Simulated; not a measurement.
**Angle-resolved view of bilayer VO2F**

How far below the vacuum do the levels of bilayer VO2F lie, and where along the normal do they sit?

Calculated with an electronic-structure code; DFT, LDA+U, plane-wave PAW, default files, scalar-relativistic, in the first sound run; inputs show where later runs differ.

## (1) The starting structure

The structure is monoclinic, space group Cm (No. 8). Conventional cell: a = 10.767 Å, b = 3.188 Å, c = 4.241 Å, α = 90.00°, β = 110.37°, γ = 90.00°. Nearest to V lie 3 O at 1.62 to 1.81 Å and 1 F at 1.76 Å. Nearest to F lie 1 V at 1.76 Å. Nearest to O lie 2 V at 1.81 Å. O has 1 V at 1.62 Å nearest. Farther neighbours and most contacts between anions are not listed.

## (2) The crystal that the slab is cut from

The crystal itself, as given and without relaxation, is the reference for what the surface changes.

input.yaml reads:

```yaml
crystal:
  lattice:
    - [5.383408, -1.594244, 0.0]
    - [5.383408, 1.594244, 0.0]
    - [-1.476561, 0.0, 3.975826]
  atoms:
    - { symbol: V, position: [0.013001, 0.013001, 0.030661], spin: 2.0 }
    - { symbol: F, position: [0.842663, 0.842663, 0.786225] }
    - { symbol: O, position: [0.585716, 0.585716, 0.98895] }
    - { symbol: O, position: [0.011883, 0.011883, 0.411973] }
magnetization:
  spin_polarized: true
kpoints:
  mp_grid: { grid: [10, 10, 8] }
scf:
  occupations: { method: fermi_dirac, width: 0.02 }
  n_extra_bands: 12
hamiltonian:
  xc: lda
  pseudopotentials: { kind: paw }
  hubbard: [{ species: V, l: d, u_eff: 3.25 }]
output:
  forces: true
  stress: true
  efg: { contact_densities: true }
  dos:
    projected: true
    de: 0.05
    e_range: [-30, 12]
    nscf_kmesh: { grid: [14, 14, 10] }
```

Started as:

```
$ dft run input.yaml --threads 4 --pin off --max-ram 8192MiB --backend cpu --events-out ev --progress --plain --runs-dir out
```

Numbers of over 12 decimals in the logs are rounded to 6 here.

What it wrote:

```text
V: projections on atomic orbitals take those of the free atom [Ne] 3s2 3p6 3d3 4s2, of charge +0.00 (hamiltonian.pseudopotentials.projection_atoms); the dataset's partial waves leave at most 5.8e-7 of an orbital's norm unspanned inside its sphere
F: projections on atomic orbitals take those of the free atom [He] 2s2 2p5, of charge +0.00 (hamiltonian.pseudopotentials.projection_atoms); the dataset's partial waves leave at most 1.6e-8 of an orbital's norm unspanned inside its sphere
O: projections on atomic orbitals take those of the free atom [He] 2s2 2p4, of charge +0.00 (hamiltonian.pseudopotentials.projection_atoms); the dataset's partial waves leave at most 1.9e-8 of an orbital's norm unspanned inside its sphere
scf.n_extra_bands = 12 over 16 filled bands (N_el = 32.0): the run solves 28 bands
Engine: dft, aarch64-unknown-linux-gnu
Pseudopotentials: kind: paw
Pseudopotential: V, paw, valence charge 13, recommended cutoff 420 eV (normal), V.paw
Pseudopotential: F, paw, valence charge 7, recommended cutoff 420 eV (normal), F.paw
Pseudopotential: O, paw, valence charge 6, recommended cutoff 420 eV (normal), O.paw
Functional definition: SPW92
  exchange = slater_x
  correlation = pw_c
Crystal: 4 atoms, lattice volume = 68.245 Å³
Basis set: ecut = 420 eV, 1331 PW (Γ)
Bands: 28, of which v1, the nominal top of the filled ones, is band 16 counted from 1 (15 counted from 0)
Symmetry: 2 space group operations
Space group: Cm (ITA 8), of the structure as read, at distance tolerance 4.1e-5 Å
Magnetic group: BNS 8.32 (UNI 39), of the structure as read, at distance tolerance 4.1e-5 Å
k-points: 227 of 800 (time reversal used)
Non-local potential: V, projectors of the file, l = 0: 3, l = 1: 2, l = 2: 3, l = 3: 1
Non-local potential: F, projectors of the file, l = 0: 2, l = 1: 2, l = 2: 1
Non-local potential: O, projectors of the file, l = 0: 2, l = 1: 2, l = 2: 1
PAW form: soft (Blöchl's): semilocal exchange-correlation on the pseudo side does not see the compensation charge
PAW frozen core: V, regenerated for the run's functional, and the local potential with it (the file was generated under x = pbe(κ = 0.804, μ = 0.219515), c = pbe(β = 0.066725))
PAW frozen core: F, regenerated for the run's functional, and the local potential with it (the file was generated under x = pbe(κ = 0.804, μ = 0.219515), c = pbe(β = 0.066725))
PAW frozen core: O, regenerated for the run's functional, and the local potential with it (the file was generated under x = pbe(κ = 0.804, μ = 0.219515), c = pbe(β = 0.066725))
PAW one-centre angular grid: V, 590 points (default); XC on 64 Gauss nodes
PAW one-centre angular grid: F, 110 points (default); XC on 64 Gauss nodes
PAW one-centre angular grid: O, 110 points (default); XC on 64 Gauss nodes
Initial density: superposition of atomic densities (chi_scale 0.1, normalization cell, long waves kept (reshape's long-wave potential 0.23 eV rms))
Starting moments: Σ|m| = 2 μB on 1 of 4 sites
Initial wavefunctions: pseudopotential atomic-orbital guess
Functional: x = slater, c = lda
SCF iter   1: F=—  HF=-4775.219250 eV  |F-HF|=—  |Δ(HF+E_count)|=         —  Δρ=2.53e-1 (↑2.53e-1 ↓2.21e-1)  dr2=2.16e2  dr2_m=3.25e-1  M=1.679 μB ∫|m|=2.502 μB  β_m=1.00  ethr=3.10e-3  ⟨swp⟩=6.3  Hψ=59367  notcnv=0  defer=62
preconditioner: auto → none  [metal: Δε(μ)=0.001 eV  Ē_g=16.189 eV  σ=0.020 eV  W_gap=0.02  n_scr=12 (ndim 8)  ℏωp=22.0 eV  f_vac=0.223  D(μ)=3.31/eV (n_scr^D=32)  sad-step TF]
SCF iter   2: F=—  HF=-4766.949602 eV  |F-HF|=—  |Δ(HF+E_count)|=    8.27e0  Δρ=1.53e-1 (↑1.53e-1 ↓8.26e-2)  dr2=2.38e1  dr2_m=2.16e0  M=0.000 μB ∫|m|=0.733 μB  β_m=0.30  ethr=3.10e-3  ⟨swp⟩=4.0  Hψ=37426  notcnv=0  defer=2512
SCF iter   3: F=—  HF=-4763.586200 eV  |F-HF|=—  |Δ(HF+E_count)|=    3.36e0  Δρ=8.28e-2 (↑8.28e-2 ↓5.39e-2)  dr2=7.50e0  dr2_m=7.37e-1  M=0.000 μB ∫|m|=1.249 μB  β_m=0.30  ethr=3.10e-3  ⟨swp⟩=3.0  Hψ=28639  notcnv=0  defer=2816
SCF iter   4: F=—  HF=-4763.039940 eV  |F-HF|=—  |Δ(HF+E_count)|=   5.46e-1  Δρ=7.32e-2 (↑7.32e-2 ↓2.88e-2)  dr2=5.50e0  dr2_m=6.13e-1  M=0.000 μB ∫|m|=0.734 μB  β_m=0.30  ethr=3.10e-3  ⟨swp⟩=2.0  Hψ=24579  notcnv=0  defer=2682
SCF iter   5: F=—  HF=-4762.364658 eV  |F-HF|=—  |Δ(HF+E_count)|=   6.75e-1  Δρ=3.19e-2 (↑3.19e-2 ↓1.49e-2)  dr2=5.59e-1  dr2_m=2.60e-1  M=0.000 μB ∫|m|=0.810 μB  β_m=0.30  ethr=3.10e-3  ⟨swp⟩=2.0  Hψ=25298  notcnv=0  defer=2791
SCF iter   6: F=—  HF=-4762.345714 eV  |F-HF|=—  |Δ(HF+E_count)|=   1.89e-2  Δρ=2.11e-2 (↑2.11e-2 ↓1.30e-2)  dr2=1.80e-1  dr2_m=1.54e-1  M=0.000 μB ∫|m|=0.722 μB  β_m=0.30  ethr=1.75e-3  ⟨swp⟩=2.0  Hψ=12580  notcnv=0  defer=2791
SCF iter   7: F=—  HF=-4762.350977 eV  |F-HF|=—  |Δ(HF+E_count)|=   5.26e-3  Δρ=1.33e-2 (↑1.33e-2 ↓1.19e-2)  dr2=1.54e-2  dr2_m=9.41e-2  M=0.000 μB ∫|m|=0.648 μB  β_m=0.30  ethr=5.64e-4  ⟨swp⟩=2.0  Hψ=18885  notcnv=0  defer=2907
SCF iter   8: F=—  HF=-4762.374825 eV  |F-HF|=—  |Δ(HF+E_count)|=   2.38e-2  Δρ=1.13e-2 (↑8.58e-3 ↓1.13e-2)  dr2=9.11e-3  dr2_m=6.12e-2  M=0.000 μB ∫|m|=0.581 μB  β_m=0.30  ethr=4.80e-5  ⟨swp⟩=2.4  Hψ=17035  notcnv=0  defer=2907
Mixer restart at iter 8: flushing history
spin-set hold released at iteration 8 (site moments contracting): the magnetisation degrees of freedom join the quasi-Newton model from the next iteration; the mixer history was flushed
SCF iter   9: F=—  HF=-4762.391139 eV  |F-HF|=—  |Δ(HF+E_count)|=   1.63e-2  Δρ=1.02e-2 (↑1.02e-2 ↓7.05e-3)  dr2=9.63e-3  dr2_m=4.59e-2  M=0.000 μB ∫|m|=0.505 μB  β_m=0.65  ethr=2.85e-5  ⟨swp⟩=2.6  Hψ=17661  notcnv=0  defer=2907
[...]
SCF iter  18: F=—  HF=-4762.436366 eV  |F-HF|=—  |Δ(HF+E_count)|=   3.36e-7  Δρ=2.34e-5 (↑2.34e-5 ↓2.19e-5)  dr2=1.34e-6  dr2_m=2.40e-8  M=0.000 μB ∫|m|=0.000 μB  β_m=0.84  ethr=3.13e-10  ⟨swp⟩=10.5  Hψ=68052  notcnv=0
SCF iter  19: F=—  HF=-4762.436366 eV  |F-HF|=—  |Δ(HF+E_count)|=   4.96e-8  Δρ=1.92e-5 (↑1.83e-5 ↓1.92e-5)  dr2=1.04e-6  dr2_m=9.18e-9  M=0.000 μB ∫|m|=0.000 μB  β_m=0.63  ethr=1.03e-9  ⟨swp⟩=2.0  Hψ=16579  notcnv=0
SCF iter  20: F=—  HF=-4762.436366 eV  |F-HF|=—  |Δ(HF+E_count)|=   1.02e-7  Δρ=7.53e-6 (↑6.77e-6 ↓7.53e-6)  dr2=1.40e-7  dr2_m=2.01e-9  M=0.000 μB ∫|m|=0.000 μB  β_m=0.58  ethr=1.03e-9  ⟨swp⟩=1.0  Hψ=9769  notcnv=0
iter 21 did not close the SCF: its close was put off for a magnetic moment that had not settled (scf_convergence_deferred on its scf_iter line)
SCF iter  21: F=-4762.436365 eV  HF=-4762.436366 eV  |F-HF|=1.74e-8  |Δ(HF+E_count)|=   1.77e-8  Δρ=2.86e-6 (↑2.53e-6 ↓2.86e-6)  dr2=1.92e-8  dr2_m=4.80e-10  M=0.000 μB ∫|m|=0.000 μB  β_m=0.49  ethr=3.13e-10  ⟨swp⟩=3.1  Hψ=29217  notcnv=0
iter 22 did not close the SCF: its close was put off for a magnetic moment that had not settled (scf_convergence_deferred on its scf_iter line)
SCF iter  22: F=-4762.436366 eV  HF=-4762.436366 eV  |F-HF|=1.89e-9  |Δ(HF+E_count)|=   1.76e-9  Δρ=1.14e-6 (↑1.14e-6 ↓7.37e-7)  dr2=2.08e-9  dr2_m=1.28e-10  M=0.000 μB ∫|m|=0.000 μB  β_m=0.40  ethr=6.01e-11  ⟨swp⟩=1.8  Hψ=29211  notcnv=0
iter 23 did not close the SCF: its close was put off for a magnetic moment that had not settled (scf_convergence_deferred on its scf_iter line)
SCF iter  23: F=-4762.436366 eV  HF=-4762.436366 eV  |F-HF|=1.82e-12  |Δ(HF+E_count)|=  2.47e-10  Δρ=2.98e-7 (↑2.62e-7 ↓2.98e-7)  dr2=3.38e-11  dr2_m=3.78e-11  M=0.000 μB ∫|m|=0.000 μB  β_m=0.48  ethr=6.51e-12  ⟨swp⟩=1.0  Hψ=27888  notcnv=0
SCF iter  24: F=-4762.436366 eV  HF=-4762.436366 eV  |F-HF|=7.28e-12  |Δ(HF+E_count)|=  2.18e-11  Δρ=1.49e-7 (↑1.49e-7 ↓1.33e-7)  dr2=5.74e-12  dr2_m=1.09e-11  M=0.000 μB ∫|m|=0.000 μB  ethr=1.00e-12  ⟨swp⟩=1.0  Hψ=24297  notcnv=0
SCF 1 converged in 24 iterations: F = -4762.436366 eV  dr2 = 5.74e-12
  greatest PAW one-centre occupation: 1.000 electrons in one spin orbital (limit 2), on the V atom at site 0 (counted from 0), in its partial waves of l = 0
WARN: the starting moments were not kept: the SCF closed with an absolute magnetisation of 3.0e-6 μB, where they sum to 2 μB in size (1 site). That is at most 0.1 of that sum. Measured as dr2_m measures the in/out step, that magnetisation stands 3.1e-12 eV from none, at or under the dr2_threshold of 1.0e-7 eV: it is no larger than a step whose dr2_m would equal this threshold. The system may hold no moment; this SCF  [...]
NSCF: frozen V_eff on 534 k-points
SCF converged after 24 iterations
Magnetization: 0.0000 μB (16.0000 up, 16.0000 down)
Absolute magnetization: 0.0000 μB (∫|ρ↑−ρ↓|, with the PAW one-centre terms)
Spin contamination: 0.0000 ħ² per cell (⟨S²⟩ above its minimum at these occupations)
Per-site moments (μB) at R_I (Å): [(-7.299188599992751e-7, 0.668842), (-1.2989957218800712e-7, 0.727967), (6.656476279004418e-7, 0.747330), (-2.7533030433838403e-8, 0.668842)]
Free energy (F): -4762.436366 eV
Harris-Foulkes:  -4762.436366 eV  (|F-HF|=7.28e-12)
Internal energy: -4762.436366 eV  (E = F + TS)
E sigma→0 (E₀):  -4762.436366 eV
Fermi energy:    1.514135 eV
--- Per-component energies (eV) ---
  E_band       = -497.245606
  E_kinetic    = 879.809858
  E_local      = -3845.094726  (includes V_loc(G=0)·N_el)
  E_nonlocal   = 127.695030
  E_hartree    = 1558.042307
  E_xc         = -347.914801
  E_vxc        = -446.504634  (∫ρ·V_xc dr)
  E_hubbard    = 3.500133  (on-site DFT+U / exact-exchange correction)
  E_vhub       = 1.810903  (the Hubbard potential's part of the band-sum identity)
  E_paw        = -1537.839953  (= ΣΔE_a)
  E_vpaw       = -331.053802  (= ΣTr[D̂ρ^β])
  E_aug_tail   = 0.007084  (compensation charges beyond the density's cutoff)
  E_ewald      = -1601.294543
  E_core_change = 0.653244  (= ΣΔE_core)
  E_smearing   = -0.000000  (= −TS)
  E_closure    = -0.000000  (closes the sum)
  Σ components = -4762.436366   (vs F -4762.436366, Δ=0.00e0)
--- Forces (eV/Å), atoms counted from 1 ---
  atom   1  V     -0.75613240    -0.00000000     0.83616081
  atom   2  F      1.18666339    -0.00000000     0.72691722
  atom   3  O     -1.08709071    -0.00000000     0.17139273
  atom   4  O      0.65655804     0.00000000    -1.73446453
  max |Σ_I F_I| component: 6.24e-6 eV/Å
--- Stress (GPa, compression-positive) ---
       -8.117485      -0.000000       0.799455
       -0.000000      -8.892510       0.000000
        0.799455       0.000000     -10.640118
  P = ⅓ Tr σ = -9.2167 GPa (-92.167 kbar)
--- PAW observables at the nuclei: V_zz in 10²¹ V/m², potentials from the cell's mean, atoms counted from 1 ---
  atom   1  V  V_zz =    +5.942386   η = 0.0989   by run symmetry: allowed
            electrostatic potential = -2680.532995 V   contact ρ = 65607.677589 e/Å³   contact ρ_s (e/Å³): all electrons -0.000003, valence -0.000005
  atom   2  F  V_zz =    +8.188343   η = 0.6445   by run symmetry: allowed
            electrostatic potential = -732.325032 V   contact ρ = 3087.082575 e/Å³   contact ρ_s (e/Å³): all electrons -0.000004, valence -0.000005
  atom   3  O  V_zz =    -4.725528   η = 0.6458   by run symmetry: allowed
            electrostatic potential = -615.895961 V   contact ρ = 2126.791535 e/Å³   contact ρ_s (e/Å³): all electrons +0.000001, valence +0.000002
  atom   4  O  V_zz =    -0.373585   η = 0.1992   by run symmetry: allowed
            electrostatic potential = -616.022268 V   contact ρ = 2129.703895 e/Å³   contact ρ_s (e/Å³): all electrons -0.000005, valence -0.000006
--- Band table (eV; the first three rows and the last of 454) ---
  k-point 0 ↑: bands = [... 12 lower, -1.8682, -1.3313, -0.7799, -0.6816, 3.0786, 3.5794, 5.0429, 5.5190, ... 8 higher]
  k-point 1 ↑: bands = [... 12 lower, -1.9965, -1.1761, -0.7799, -0.5375, 3.1321, 3.6068, 5.0647, 5.6032, ... 8 higher]
  k-point 2 ↑: bands = [... 12 lower, -2.0236, -1.0649, -0.7803, -0.2833, 3.2626, 3.6707, 5.1321, 5.7131, ... 8 higher]
  k-point 226 ↓: bands = [... 12 lower, -2.0783, -1.0741, -0.7732, -0.0479, 3.4515, 3.8044, 5.0830, 5.6790, ... 8 higher]
Occupation matrices written to <dir>
```

Wall time 1.8 min (4 threads of Arm Neoverse V1, shared host); peak memory 1.4 GiB; 6.9 min of CPU time.

Numbers from this step:

```
free energy                                    : -4762.4364 eV
Fermi energy                                   : 1.514 eV
symmetry operations                            : 2
pressure                                       : -9.217 GPa
gap on the k-mesh                              : 2.445 eV
zero of energy                                 : valence-band maximum
share of occupied states in no projected shell : 0.0044 of the occupied states in the window
```

The DOS has structure finer than the step of the table below, so its rows give means over 1 eV, whole bins alone (the curve runs from -22.4 to 13.2 eV). Peaks (eV: height): total -20.9: 12.9, -15.3: 11.5, -3.8: 16.6, -1.1: 7.17; O 2p -3.8: 4.66, -2.1: 2.41, -1.5: 3.35, -1.1: 5.00; F 2p -3.8: 7.55, -3.0: 3.01, -2.3: 2.59, -1.0: 1.41; V 3d -3.8: 3.79, 2.9: 3.96, 3.2: 4.26, 4.8: 3.23; V 4p* 10.3: 0.898, 12.0: 1.72, 12.9: 1.88.

* holds the states left over by the projection beside any projected weight of its own. The DOS by E, zero at the valence-band maximum; means over each step; 7 of 8 lines; values in states/eV/cell:

| E (eV) | total | O 2p | F 2p | V 3d | V 4p* | O 2s | V 4s |
| --- | --- | --- | --- | --- | --- | --- | --- |
| -21 | 2.00 | 0.00180 | 0.00857 | 0.0511 | 0.0197 | 4.7e-4 | 0.0573 |
| -20 | 0 | 0 | 0 | 0 | 0 | 0 | 0 |
| -19 | 0 | 0 | 0 | 0 | 0 | 0 | 0 |
| -18 | 0 | 0 | 0 | 0 | 0 | 0 | 0 |
| -17 | 0.0115 | 7.7e-5 | 0 | 4.5e-4 | 4.5e-5 | 0.00905 | 0.00178 |
| -16 | 2.12 | 0.0147 | 5.6e-4 | 0.120 | 0.0270 | 1.80 | 0.150 |
| -15 | 1.87 | 0.00930 | 8.9e-4 | 0.138 | 0.0356 | 1.64 | 0.0418 |
| -14 | 0 | 0 | 0 | 0 | 0 | 0 | 0 |
| -13 | 0 | 0 | 0 | 0 | 0 | 0 | 0 |
| -12 | 0 | 0 | 0 | 0 | 0 | 0 | 0 |
| -11 | 0 | 0 | 0 | 0 | 0 | 0 | 0 |
| -10 | 0 | 0 | 0 | 0 | 0 | 0 | 0 |
| -9 | 0 | 0 | 0 | 0 | 0 | 0 | 0 |
| -8 | 0 | 0 | 0 | 0 | 0 | 0 | 0 |
| -7 | 0 | 0 | 0 | 0 | 0 | 0 | 0 |
| -6 | 0 | 0 | 0 | 0 | 0 | 0 | 0 |
| -5 | 0 | 0 | 0 | 0 | 0 | 0 | 0 |
| -4 | 4.88 | 1.61 | 1.93 | 1.17 | 0.0438 | 0.0157 | 0.0661 |
| -3 | 4.73 | 1.79 | 1.95 | 0.896 | 0.0453 | 0.0341 | 0.0155 |
| -2 | 3.39 | 2.00 | 0.848 | 0.425 | 0.0481 | 0.0602 | 0.0118 |
| -1 | 3.91 | 2.84 | 0.650 | 0.352 | 0.0403 | 0.0234 | 0.00445 |
| 0 | 1.09 | 0.974 | 0.0420 | 0.0576 | 0.00824 | 0.00889 | 0.00172 |
| 1 | 0 | 0 | 0 | 0 | 0 | 0 | 0 |
| 2 | 0.0476 | 0.00484 | 0.00267 | 0.0388 | 9.0e-4 | 2.7e-4 | 6.8e-6 |
| 3 | 3.88 | 0.711 | 0.235 | 2.79 | 0.0874 | 0.0423 | 0.00771 |
| 4 | 2.35 | 0.606 | 0.118 | 1.51 | 0.0661 | 0.0277 | 0.00721 |
| 5 | 2.66 | 0.734 | 0.129 | 1.63 | 0.0771 | 0.0510 | 0.0186 |
| 6 | 1.07 | 0.358 | 0.0185 | 0.582 | 0.0401 | 0.0350 | 0.0339 |
| 7 | 0.197 | 0.00794 | 0.00117 | 0.00505 | 0.0225 | 0.0273 | 0.128 |
| 8 | 0.448 | 0.0219 | 0.00301 | 0.00987 | 0.118 | 0.0399 | 0.249 |
| 9 | 0.718 | 0.0298 | 0.00350 | 0.0139 | 0.322 | 0.0361 | 0.307 |
| 10 | 1.02 | 0.0247 | 0.00344 | 0.0127 | 0.672 | 0.0268 | 0.279 |
| 11 | 0.937 | 0.0137 | 0.00261 | 0.0110 | 0.748 | 0.0141 | 0.145 |
| 12 | 1.53 | 0.0142 | 0.00282 | 0.0184 | 1.35 | 0.0114 | 0.131 |

Simulated valence spectra by photon energy, shown to 13 eV, since a deeper line would dwarf them at some energies; the 100 % can be that line's tail at the edge; this run's widths, added to any smearing of the DOS itself: Gaussian 0.2 eV, Lorentzian 0.2 eV plus 0.05 an eV of depth. Table of intensity by binding energy, zero at the valence-band maximum; values in % of the maximum within 13 eV:

| binding energy (eV) | 21.2 eV | 40.8 eV | 1486.7 eV | 5414.7 eV |
| --- | --- | --- | --- | --- |
| -1.0 | 2.09 | 1.79 | 1.85 | 2.38 |
| -0.5 | 4.11 | 3.41 | 2.86 | 3.23 |
| 0.0 | 26.4 | 20.6 | 12.3 | 10.8 |
| 0.5 | 43.7 | 34.4 | 20.2 | 16.6 |
| 1.0 | 79.8 | 66.4 | 41.1 | 28.2 |
| 1.5 | 76.1 | 63.5 | 47.0 | 44.1 |
| 2.0 | 52.8 | 46.4 | 39.3 | 38.5 |
| 2.5 | 68.8 | 64.2 | 54.5 | 46.2 |
| 3.0 | 75.7 | 74.4 | 64.0 | 48.2 |
| 3.5 | 80.0 | 79.0 | 73.8 | 66.8 |
| 4.0 | 70.9 | 71.1 | 72.9 | 74.7 |
| 4.5 | 12.9 | 12.9 | 13.8 | 15.0 |
| 5.0 | 4.99 | 4.93 | 6.00 | 7.41 |
| 5.5 | 2.76 | 2.73 | 3.97 | 5.62 |
| 6.0 | 1.79 | 1.78 | 3.20 | 5.06 |
| 6.5 | 1.27 | 1.27 | 2.88 | 4.97 |
| 7.0 | 0.949 | 0.966 | 2.78 | 5.12 |
| 7.5 | 0.740 | 0.770 | 2.81 | 5.43 |
| 8.0 | 0.595 | 0.638 | 2.94 | 5.89 |
| 8.5 | 0.490 | 0.546 | 3.16 | 6.50 |
| 9.0 | 0.411 | 0.481 | 3.47 | 7.27 |
| 9.5 | 0.350 | 0.437 | 3.88 | 8.25 |
| 10.0 | 0.301 | 0.409 | 4.42 | 9.51 |
| 10.5 | 0.263 | 0.396 | 5.14 | 11.1 |
| 11.0 | 0.231 | 0.398 | 6.10 | 13.3 |
| 11.5 | - | 0.417 | 7.42 | 16.2 |
| 12.0 | - | 0.458 | 9.30 | 20.4 |
| 12.5 | - | 0.534 | 12.1 | 26.6 |

The spectra weight each projected shell by its atomic cross section (Dirac–Hartree–Slater) and angular factor, for linear light with the analyser at 0° from the polarisation. Broadening, on top of any smearing of the DOS itself: a Gaussian of 0.2 eV and a Lorentzian of 0.2 eV plus 0.05 times the binding energy (full widths), Fermi edge at 300 K. Curves are cut 10 eV under the photon energy, above any shell that the free atom's threshold puts out of reach, or at the lower edge of the window: 11.2 eV at 21.2 eV, 22.5 eV at 40.8 eV, 22.5 eV at 1486.7 eV and 22.5 eV at 5414.7 eV. Dipole terms alone, which is rough above 3 keV; no background, satellites or final-state effects.

How the area divides among the shells (%):

| shell | 21.2 eV | 40.8 eV | 1486.7 eV | 5414.7 eV |
| --- | --- | --- | --- | --- |
| V 4s | 0.0 | 0.1 | 1.3 | 3.0 |
| V 3d | 9.0 | 13.2 | 3.8 | 0.6 |
| F 2s | 0.0 | 2.0 | 37.7 | 43.3 |
| F 2p | 22.9 | 28.1 | 5.2 | 1.3 |
| O 2s | 0.0 | 6.3 | 47.8 | 50.7 |
| O 2p | 68.0 | 50.2 | 4.2 | 0.9 |

The starting moments died away, so the state found is non-magnetic.

(Continued in part 2 of 5.)

[Logs are printed without paths, hosts, clocks, repeated set-up lines and the standing remarks that a program may print on its own settings, such as how far it seeks lower states.]

[Hosts, paths, dates, database ids (printed as entryN), source tags and the programs' standing remarks are cut or masked in the printed files.]

[Maps of the electrostatic potential energy from the program leave out the sawtooth potential of an applied field or a dipole correction, so their vacuum need not be flat; work functions include it.]
